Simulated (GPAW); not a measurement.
# Cost against accuracy in the optics of BaTiO3, part 2 of 2

How far do the settings move the optical read-outs of BaTiO3?

GPAW 26.7.0; DFT, PBE, plane-wave PAW (GPAW data sets), scalar-relativistic, RPA, optical limit.

So far, electronic dielectric constant ε∞, mean over x, y and z (by symmetry where fewer were run): step 3 (dielectric function, RPA) 6.07.

### 7. Scissors of 1 eV

File df.py:

```python
from gpaw.response.df import DielectricFunction

df = DielectricFunction('full.gpw', frequencies={'type': 'nonlinear', 'domega0': 0.03, 'omega2': 8},
                        ecut=70,
                        eta=0.12,
                        nbands=56,
                        eshift=1,
                        txt='df.txt')
for direction in ['x']:
    df.get_dielectric_function(xc='RPA', direction=direction, filename=f'df_{direction}.csv')
```

The run is started by

```
$ OMP_NUM_THREADS=1 python df.py
```

The log of the run:

```text
Using integrator: PointIntegrator
NonLinearFrequencyDescriptor(from 0.000 to 90.926 eV, 532 points)
Nonperiodic BCs:  [False False False]
Using integrator: PointIntegrator
NonLinearFrequencyDescriptor(from 0.000 to 90.926 eV, 532 points)
Nonperiodic BCs:  [False False False]

Calculating chi0 body with:
    Ground state adapter containing:
    Number of spins: 1
    Number of kpoints: 512
    Number of irreducible kpoints: 35
    Number of completely occupied states: 20
    Number of partially occupied states: 20

    Linear response parametrization:
    q_c: [0.0, 0.0, 0.0]
[...]
Calculating chi0 optical extensions with:
    Ground state adapter containing:
    Number of spins: 1
    Number of kpoints: 512
    Number of irreducible kpoints: 35
    Number of completely occupied states: 20
    Number of partially occupied states: 20

    Linear response parametrization:
    Number of frequency points: 532
    Planewave cutoff: 70.0
    Number of bands: 56
    Number of planewaves: 81
    Broadening (eta): 0.12
Integrating chi0 head and wings.

Symmetries of q_c:
    Direct symmetries (Uq -> q): 48
    Indirect symmetries (TUq -> q): 0
In total 48 allowed symmetries.

35 groups of equivalent kpoints. 93.1640625% reduction.

Integral kind: spectral function wings
```

Run time: 16 s. Hardware: 1 thread of Arm Neoverse V2, shared host; peak memory 0.46 GiB.

Numbers from this step:

| Property | Result |
| --- | --- |
| electronic dielectric constant ε∞, mean over x, y and z (by symmetry where fewer were run) | 5.311 |
| main peak of Im epsilon, first axis | 5.000 eV |

The Im ε has structure finer than the step of the table below, so its rows give means over 0.5 eV, whole bins alone (the curve runs from 0 to 14.0 eV). Peaks (eV: height): base run 3.34: 5.36, 3.98: 7.46, 7.21: 4.71, 8.39: 4.65; scissors of 1 eV 4.33: 5.39, 4.98: 7.49, 8.21: 4.72, 9.35: 4.64.

The runs together. The Im ε by photon energy; means over each step:

| photon energy (eV) | base run | scissors of 1 eV |
| --- | --- | --- |
| 0.5 | 0.0299 | 0.0141 |
| 1.0 | 0.0708 | 0.0303 |
| 1.5 | 0.167 | 0.0521 |
| 2.0 | 0.664 | 0.0878 |
| 2.5 | 1.82 | 0.181 |
| 3.0 | 3.43 | 0.678 |
| 3.5 | 4.83 | 1.84 |
| 4.0 | 7.08 | 3.44 |
| 4.5 | 5.59 | 4.85 |
| 5.0 | 3.69 | 7.10 |
| 5.5 | 2.69 | 5.61 |
| 6.0 | 3.02 | 3.71 |
| 6.5 | 3.27 | 2.70 |
| 7.0 | 4.47 | 3.02 |
| 7.5 | 4.01 | 3.28 |
| 8.0 | 3.50 | 4.47 |
| 8.5 | 4.47 | 4.01 |
| 9.0 | 4.49 | 3.51 |
| 9.5 | 3.79 | 4.47 |
| 10.0 | 3.71 | 4.49 |
| 10.5 | 3.51 | 3.79 |
| 11.0 | 2.59 | 3.71 |
| 11.5 | 2.39 | 3.52 |
| 12.0 | 1.79 | 2.60 |
| 12.5 | 1.25 | 2.40 |
| 13.0 | 0.884 | 1.80 |
| 13.5 | 0.715 | 1.25 |

ε∞ goes from 6.07 to 5.31 and the main peak goes from 4.00 to 5.00 eV, at about the same cost with the bands' step included (this step alone took 16 s, against 16 s).

### 8. Scissors of 1.5 eV

df.py: that of step 7 with these lines changed.

```diff
@@ -6,3 +6,3 @@
                         nbands=56,
-                        eshift=1,
+                        eshift=1.5,
                         txt='df.txt')
```

The run is started by

```
$ OMP_NUM_THREADS=1 python df.py
```

The log of the run:

```text
Using integrator: PointIntegrator
NonLinearFrequencyDescriptor(from 0.000 to 90.926 eV, 532 points)
Nonperiodic BCs:  [False False False]
Using integrator: PointIntegrator
NonLinearFrequencyDescriptor(from 0.000 to 90.926 eV, 532 points)
Nonperiodic BCs:  [False False False]

Calculating chi0 body with:
    Ground state adapter containing:
    Number of spins: 1
    Number of kpoints: 512
    Number of irreducible kpoints: 35
    Number of completely occupied states: 20
    Number of partially occupied states: 20

    Linear response parametrization:
    q_c: [0.0, 0.0, 0.0]
[...]
Calculating chi0 optical extensions with:
    Ground state adapter containing:
    Number of spins: 1
    Number of kpoints: 512
    Number of irreducible kpoints: 35
    Number of completely occupied states: 20
    Number of partially occupied states: 20

    Linear response parametrization:
    Number of frequency points: 532
    Planewave cutoff: 70.0
    Number of bands: 56
    Number of planewaves: 81
    Broadening (eta): 0.12
Integrating chi0 head and wings.

Symmetries of q_c:
    Direct symmetries (Uq -> q): 48
    Indirect symmetries (TUq -> q): 0
In total 48 allowed symmetries.

35 groups of equivalent kpoints. 93.1640625% reduction.

Integral kind: spectral function wings
```

Run time: 16 s. Hardware: 1 thread; peak memory 0.46 GiB.

This step gave:

- electronic dielectric constant ε∞, mean over x, y and z (by symmetry where fewer were run): 5.027
- main peak of Im epsilon, first axis: 5.507 eV

The Im ε has structure finer than the step of the table below, so its rows give means over 0.5 eV, whole bins alone (the curve runs from 0 to 14.0 eV). Peaks (eV: height): base run 3.34: 5.36, 3.98: 7.46, 7.21: 4.71, 8.39: 4.65; scissors of 1.5 eV 4.84: 5.39, 5.51: 7.49, 8.70: 4.72, 9.89: 4.66.

The runs together. The Im ε by photon energy; means over each step:

| photon energy (eV) | base run | scissors of 1.5 eV |
| --- | --- | --- |
| 0.5 | 0.0299 | 0.0105 |
| 1.0 | 0.0708 | 0.0221 |
| 1.5 | 0.167 | 0.0367 |
| 2.0 | 0.664 | 0.0573 |
| 2.5 | 1.82 | 0.0922 |
| 3.0 | 3.43 | 0.184 |
| 3.5 | 4.83 | 0.681 |
| 4.0 | 7.08 | 1.84 |
| 4.5 | 5.59 | 3.44 |
| 5.0 | 3.69 | 4.86 |
| 5.5 | 2.69 | 7.10 |
| 6.0 | 3.02 | 5.62 |
| 6.5 | 3.27 | 3.72 |
| 7.0 | 4.47 | 2.71 |
| 7.5 | 4.01 | 3.03 |
| 8.0 | 3.50 | 3.28 |
| 8.5 | 4.47 | 4.47 |
| 9.0 | 4.49 | 4.02 |
| 9.5 | 3.79 | 3.51 |
| 10.0 | 3.71 | 4.48 |
| 10.5 | 3.51 | 4.49 |
| 11.0 | 2.59 | 3.79 |
| 11.5 | 2.39 | 3.72 |
| 12.0 | 1.79 | 3.51 |
| 12.5 | 1.25 | 2.60 |
| 13.0 | 0.884 | 2.40 |
| 13.5 | 0.715 | 1.80 |

ε∞ goes from 6.07 to 5.03 and the main peak goes from 4.00 to 5.51 eV, at about the same cost with the bands' step included (this step alone took 16 s, against 16 s).

### 9. Runs side by side

Times include the step that made the bands; memory is that of the last step alone.

Times are for 1 thread of Arm Neoverse V2, shared host. The runs compared:

| no. | run | electronic dielectric constant ε∞, mean over x, y and z (by symmetry where fewer were run) | main peak of Im epsilon, first axis (eV) | time | memory (GiB) |
| --- | --- | --- | --- | --- | --- |
| 1 | dielectric function, RPA | 6.073 | 3.999 | 95 s | 0.46 |
| 2 | scissors of 0.25 eV | 5.852 | 4.255 | 95 s | 0.46 |
| 3 | scissors of 0.5 eV | 5.654 | 4.505 | 95 s | 0.46 |
| 4 | scissors of 0.75 eV | 5.474 | 4.756 | 95 s | 0.46 |
| 5 | scissors of 1 eV | 5.311 | 5.000 | 95 s | 0.46 |
| 6 | scissors of 1.5 eV | 5.027 | 5.507 | 95 s | 0.46 |

### 10. What came out

```
electronic dielectric constant ε∞, mean over x, y and z (by symmetry where fewer were run) (RPA) : 6.07
main peak of Im epsilon, first axis                                                              : 4.00 eV
```

What this shows: ε∞ moves most in “scissors of 1.5 eV” (-17 %), “scissors of 1 eV” (-13 %) and “scissors of 0.75 eV” (-10 %). On the mesh the gap is 1.78 eV and the least direct gap 1.91 eV, so on this mesh the band edges lie at different points. Across the runs of step 9 the electronic dielectric constant ε∞, mean over x, y and z (by symmetry where fewer were run) runs from 5.03 (scissors of 1.5 eV) to 6.07 (dielectric function, RPA). Excitons and phonon-assisted transitions are missing; PBE gaps are as a rule too small, which pulls the onset down and ε∞ up. Spin-orbit coupling is left out although heavy atoms are present. The sum runs over mesh points, so small or evenly spaced maxima can still be ripples of the mesh. In this version of GPAW the matrix elements of the optical limit are incomplete, which can lower ε − 1 by up to a tenth where first-row anions or d states rule, and shift it by more in d metals.

[Machine, clock and banner lines and Python warnings are left out of the logs.]

[Logs are printed without paths, hosts, clocks, repeated set-up lines and the standing remarks that a program may print on its own settings, such as how far it seeks lower states.]

[Hosts, paths, dates, database ids (printed as entryN), source tags and the programs' standing remarks are cut or masked in the printed files.]
